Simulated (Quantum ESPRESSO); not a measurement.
# VO2: which magnetic order is lowest, part 2 of 3

Aim: find out which collinear order of VO2 costs least.

Quantum ESPRESSO 7.5; LDA with U = 3.2 eV on V d (ortho-atomic projectors); plane waves with GBRV 1.5 LDA potentials, no spin-orbit coupling.

So far, absolute magnetization (μB): step 2 (run 1, typed as ferro ++) 3.25.

## (3) Run 2 (antiferro +−)

File pw.in:

```
&CONTROL
  calculation = 'scf'
  prefix = 'pwscf'
  outdir = './tmp'
  pseudo_dir = './pseudo'
  disk_io = 'nowf'
/
&SYSTEM
  ibrav = 0
  nat = 6
  ntyp = 3
  ecutwfc = 40
  ecutrho = 280
  nbnd = 35
  occupations = 'smearing'
  smearing = 'fd'
  degauss = 0.00734986
  nspin = 2
  starting_magnetization(1) = 0.1538
  starting_magnetization(2) = -0.1538
  starting_magnetization(3) = 0
/
&ELECTRONS
  conv_thr = 1.2d-08
  electron_maxstep = 150
  mixing_beta = 0.3
/
ATOMIC_SPECIES
V1     50.9415 v_lda_v1.4.uspp.F.UPF
V2     50.9415 v_lda_v1.4.uspp.F.UPF
O      15.9990 o_lda_v1.2.uspp.F.UPF
CELL_PARAMETERS bohr
   8.4636184396    0.0000000000    0.0000000000
   0.0000000000    8.5595371582    0.0000000000
   0.0000000000    0.0000000000    5.7400620008
ATOMIC_POSITIONS crystal
V1      0.0000000000    0.0000000000    0.5000000000
V2      0.5000000000    0.5000000000    0.0000000000
O       0.2902670000    0.3083260000    0.5000000000
O       0.7097330000    0.6916740000    0.5000000000
O       0.2097330000    0.8083260000    0.0000000000
O       0.7902670000    0.1916740000    0.0000000000
K_POINTS automatic
8 8 8 0 0 0
HUBBARD {ortho-atomic}
U V1-3d 3.2000
U V2-3d 3.2000
```

The run is started by

```
OMP_NUM_THREADS=1 mpirun -n 2 pw.x -nk 2 -in pw.in > pw.out
```

Output:

```text
[banner, memory and clock lines left out]
Program PWSCF v.7.5 starts

     Message from routine setup:
     using ibrav=0 with symmetry is DISCOURAGED, use correct ibrav instead

     bravais-lattice index     =            0
     lattice parameter (alat)  =       8.4636  a.u.
     unit-cell volume          =     415.8368 (a.u.)^3
     number of atoms/cell      =            6
     number of atomic types    =            3
     number of electrons       =        50.00
     number of Kohn-Sham states=           35
     kinetic-energy cutoff     =      40.0000  Ry
     charge density cutoff     =     280.0000  Ry
     scf convergence threshold =      1.2E-08
     mixing beta               =       0.3000
     number of iterations used =            8  plain     mixing
     Exchange-correlation= SLA  PZ   NOGX NOGC
                           (   1   1   0   0   0   0   0)
     Hubbard projectors: ortho-atomic
     Hubbard parameters of DFT+U (Dudarev formulation) in eV:
     U(V1-3d) =  3.2000
     U(V2-3d) =  3.2000

     Internal variables: lda_plus_u =T, lda_plus_u_kind = 0

     Internal variables: orbital_resolved =F, hub_pot_fix =F, apply_U = F

     celldm(1)=   8.463618  celldm(2)=   0.000000  celldm(3)=   0.000000
     celldm(4)=   0.000000  celldm(5)=   0.000000  celldm(6)=   0.000000

     crystal axes: (cart. coord. in units of alat)
               a(1) = (   1.000000   0.000000   0.000000 )
               a(2) = (   0.000000   1.011333   0.000000 )
               a(3) = (   0.000000   0.000000   0.678204 )

     reciprocal axes: (cart. coord. in units 2 pi/alat)
               b(1) = (  1.000000  0.000000  0.000000 )
               b(2) = (  0.000000  0.988794  0.000000 )
               b(3) = (  0.000000  0.000000  1.474482 )

     PseudoPot. # 1 for V  read from file:
     v_lda_v1.4.uspp.F.UPF
     Pseudo is Ultrasoft + core correction, Zval = 13.0

     PseudoPot. # 2 for V  read from file:
     v_lda_v1.4.uspp.F.UPF
     Pseudo is Ultrasoft + core correction, Zval = 13.0

     PseudoPot. # 3 for O  read from file:
     o_lda_v1.2.uspp.F.UPF
     Pseudo is Ultrasoft + core correction, Zval =  6.0

     atomic species   valence    mass     pseudopotential
     V1               13.00    50.94150     V ( 1.00)
     V2               13.00    50.94150     V ( 1.00)
     O                 6.00    15.99900     O ( 1.00)

     Starting magnetic structure
     atomic species   magnetization
     V1              0.154
     V2             -0.154
     O               0.000

      4 Sym. Ops., with inversion, found

   Cartesian axes

     site n.     atom                  positions (alat units)
         1        V1     tau(   1) = (   0.0000000   0.0000000   0.3391021  )
         2        V2     tau(   2) = (   0.5000000   0.5056665   0.0000000  )
         3        O      tau(   3) = (   0.2902670   0.3118203   0.3391021  )
         4        O      tau(   4) = (   0.7097330   0.6995128   0.3391021  )
         5        O      tau(   5) = (   0.2097330   0.8174868   0.0000000  )
         6        O      tau(   6) = (   0.7902670   0.1938463   0.0000000  )

     number of k points=   170  Fermi-Dirac smearing, width (Ry)=  0.0073

     Number of k-points >= 100: set verbosity='high' to print them.

     Dense  grid:    32855 G-vectors     FFT dimensions: (  45,  45,  32)

     Smooth grid:    14219 G-vectors     FFT dimensions: (  36,  36,  24)

     Check: negative core charge=   -0.000004
     Generating pointlists ...
     new r_m :   0.1757 (alat units)  1.4873 (a.u.) for type    1
     new r_m :   0.1757 (alat units)  1.4873 (a.u.) for type    2
     new r_m :   0.1757 (alat units)  1.4873 (a.u.) for type    3

     Initial potential from superposition of free atoms

     starting charge      49.9979, renormalised to      50.0000

     negative rho (up, down):  5.697E-04 4.147E-04

     STARTING HUBBARD OCCUPATIONS:

     =================== HUBBARD OCCUPATIONS ===================
     ------------------------ ATOM    1 ------------------------
     Tr[ns(  1)] (up, down, total) =   3.00000  0.00000  3.00000
     Atomic magnetic moment for atom   1 =   3.00000
     [... lines left out ...]
     ------------------------ ATOM    2 ------------------------
     Tr[ns(  2)] (up, down, total) =   0.00000  3.00000  3.00000
     Atomic magnetic moment for atom   2 =  -3.00000
     [... lines left out ...]
     Number of occupied Hubbard levels =    6.0000

     Atomic wfc used for Hubbard projectors are orthogonalized

     Starting wfcs are   36 randomized atomic wfcs

     Self-consistent Calculation

     iteration #  1     ecut=    40.00 Ry     beta= 0.30
     Davidson diagonalization with overlap
     ethr =  1.00E-02,  avg # of iterations =  3.5

     =================== HUBBARD OCCUPATIONS ===================
     ------------------------ ATOM    1 ------------------------
     Tr[ns(  1)] (up, down, total) =   1.63138  0.47952  2.11090
     Atomic magnetic moment for atom   1 =   1.15186
     [... lines left out ...]
     ------------------------ ATOM    2 ------------------------
     Tr[ns(  2)] (up, down, total) =   0.47950  1.63183  2.11133
     Atomic magnetic moment for atom   2 =  -1.15234
     [... lines left out ...]
     Number of occupied Hubbard levels =    4.2222

     negative rho (up, down):  6.045E-04 7.255E-04

     total energy              =    -418.58217088 Ry
     estimated scf accuracy    <       3.00219116 Ry

     total magnetization       =    -0.00 Bohr mag/cell
     absolute magnetization    =     2.42 Bohr mag/cell

     iteration #  2     ecut=    40.00 Ry     beta= 0.30
     Davidson diagonalization with overlap
     ethr =  6.00E-03,  avg # of iterations =  2.0

     negative rho (up, down):  4.807E-04 7.924E-04

     total energy              =    -419.09855650 Ry
     estimated scf accuracy    <       0.99329259 Ry

     total magnetization       =     0.00 Bohr mag/cell
     absolute magnetization    =     3.21 Bohr mag/cell

     [... further iterations left out ...]

     iteration # 16     ecut=    40.00 Ry     beta= 0.30
     Davidson diagonalization with overlap
     ethr =  3.64E-11,  avg # of iterations =  1.0

     negative rho (up, down):  1.477E-03 1.170E-03

     total energy              =    -419.33100047 Ry
     estimated scf accuracy    <       0.00000001 Ry

     total magnetization       =     0.00 Bohr mag/cell
     absolute magnetization    =     2.24 Bohr mag/cell

     iteration # 17     ecut=    40.00 Ry     beta= 0.30
     Davidson diagonalization with overlap
     ethr =  2.91E-11,  avg # of iterations =  2.0

     negative rho (up, down):  1.477E-03 1.170E-03

     Magnetic moment per site  (integrated on atomic sphere of radius R)
     atom   1 (R=0.176)  charge=  9.4182  magn=  0.8209
     atom   2 (R=0.176)  charge=  9.4188  magn= -0.8210
     atom   3 (R=0.176)  charge=  5.2642  magn= -0.0172
     atom   4 (R=0.176)  charge=  5.2642  magn= -0.0172
     atom   5 (R=0.176)  charge=  5.2647  magn=  0.0172
     atom   6 (R=0.176)  charge=  5.2647  magn=  0.0172

     End of self-consistent calculation

     =================== HUBBARD OCCUPATIONS ===================
     ------------------------ ATOM    1 ------------------------
     Tr[ns(  1)] (up, down, total) =   2.10459  1.03622  3.14082
     Atomic magnetic moment for atom   1 =   1.06837
     [... lines left out ...]
     ------------------------ ATOM    2 ------------------------
     Tr[ns(  2)] (up, down, total) =   1.03623  2.10461  3.14084
     Atomic magnetic moment for atom   2 =  -1.06837
     [... lines left out ...]
     Number of occupied Hubbard levels =    6.2817

     Number of k-points >= 100: set verbosity='high' to print the bands.

     the Fermi energy is     9.5445 ev

!    total energy              =    -419.33100050 Ry
     estimated scf accuracy    <          8.5E-09 Ry
     smearing contrib. (-TS)   =      -0.00008383 Ry
     internal energy E=F+TS    =    -419.33091667 Ry

     The total energy is F=E-TS. E is the sum of the following terms:
     one-electron contribution =    -161.76231557 Ry
     hartree contribution      =     103.84576984 Ry
     xc contribution           =     -67.12954190 Ry
     ewald contribution        =    -294.65795026 Ry
     Hubbard energy            =       0.37312123 Ry

     total magnetization       =    -0.00 Bohr mag/cell
     absolute magnetization    =     2.24 Bohr mag/cell

     convergence has been achieved in  17 iterations
```

Run time: 4.5 min. Hardware: 2 MPI ranks of Arm Neoverse V1, shared host; peak memory 0.7 GiB.

Spin moment in the atom's sphere by atom:

```
atom  spin moment in the atom's sphere (μB)
  V1                                  0.821
  V2                                 -0.821
  O3                                 -0.017
  O4                                 -0.017
  O5                                  0.017
  O6                                  0.017
```

This step gave:

```yaml
smearing_term_ts: 0.001141 eV
magnetization: 0 μB
absolute_magnetization: 2.238 μB
final_state: antiferromagnetic
```

## (4) Run 3, typed as no spin polarisation

File pw.in:

```
&CONTROL
  calculation = 'scf'
  prefix = 'pwscf'
  outdir = './tmp'
  pseudo_dir = './pseudo'
  disk_io = 'nowf'
/
&SYSTEM
  ibrav = 0
  nat = 6
  ntyp = 2
  ecutwfc = 40
  ecutrho = 280
  nbnd = 35
  occupations = 'smearing'
  smearing = 'fd'
  degauss = 0.00734986
/
&ELECTRONS
  conv_thr = 1.2d-08
  electron_maxstep = 150
  mixing_beta = 0.3
/
ATOMIC_SPECIES
V      50.9415 v_lda_v1.4.uspp.F.UPF
O      15.9990 o_lda_v1.2.uspp.F.UPF
CELL_PARAMETERS bohr
   8.4636184396    0.0000000000    0.0000000000
   0.0000000000    8.5595371582    0.0000000000
   0.0000000000    0.0000000000    5.7400620008
ATOMIC_POSITIONS crystal
V       0.0000000000    0.0000000000    0.5000000000
V       0.5000000000    0.5000000000    0.0000000000
O       0.2902670000    0.3083260000    0.5000000000
O       0.7097330000    0.6916740000    0.5000000000
O       0.2097330000    0.8083260000    0.0000000000
O       0.7902670000    0.1916740000    0.0000000000
K_POINTS automatic
8 8 8 0 0 0
HUBBARD {ortho-atomic}
U V-3d 3.2000
```

Output:

```text
     [... lines left out ...]
Program PWSCF v.7.5 starts
     [... lines left out ...]
     number of atoms/cell      =            6
     [... lines left out ...]
     number of electrons       =        50.00
     number of Kohn-Sham states=           35
     kinetic-energy cutoff     =      40.0000  Ry
     charge density cutoff     =     280.0000  Ry
     scf convergence threshold =      1.2E-08
     [... lines left out ...]
      8 Sym. Ops., with inversion, found ( 4 have fractional translation)
     [... lines left out ...]
     number of k points=   125  Fermi-Dirac smearing, width (Ry)=  0.0073
     [... lines left out ...]
     iteration # 36     ecut=    40.00 Ry     beta= 0.30
     [... lines left out ...]
     Tr[ns(  1)] =   3.22227
     [... lines left out ...]
     Tr[ns(  2)] =   3.22227
     [... lines left out ...]
     the Fermi energy is    10.3605 ev
!    total energy              =    -419.23562289 Ry
     estimated scf accuracy    <          2.1E-09 Ry
     smearing contrib. (-TS)   =      -0.01384572 Ry
     [... lines left out ...]
     convergence has been achieved in  36 iterations
```

The job ended after 4 min (2 MPI ranks; peak memory 0.4 GiB; 8.1 min of CPU time).

Read from the output:

```yaml
smearing_term_ts: 0.1884 eV
final_state: non-magnetic (no spin polarisation)
```

[end of part 2 of 3]

[Logs and program files are shortened in this print: banners, set-up blocks, solver, clock and traceback lines can be left out without a mark of their own.]

[Logs are printed without paths, hosts, clocks, repeated set-up lines and the standing remarks that a program may print on its own settings, such as how far it seeks lower states.]

[Hosts, paths, dates, database ids (printed as entryN), source tags and the programs' standing remarks are cut or masked in the printed files.]

[Where a cell is said to come from a database of computed structures, the database is the Materials Project.]
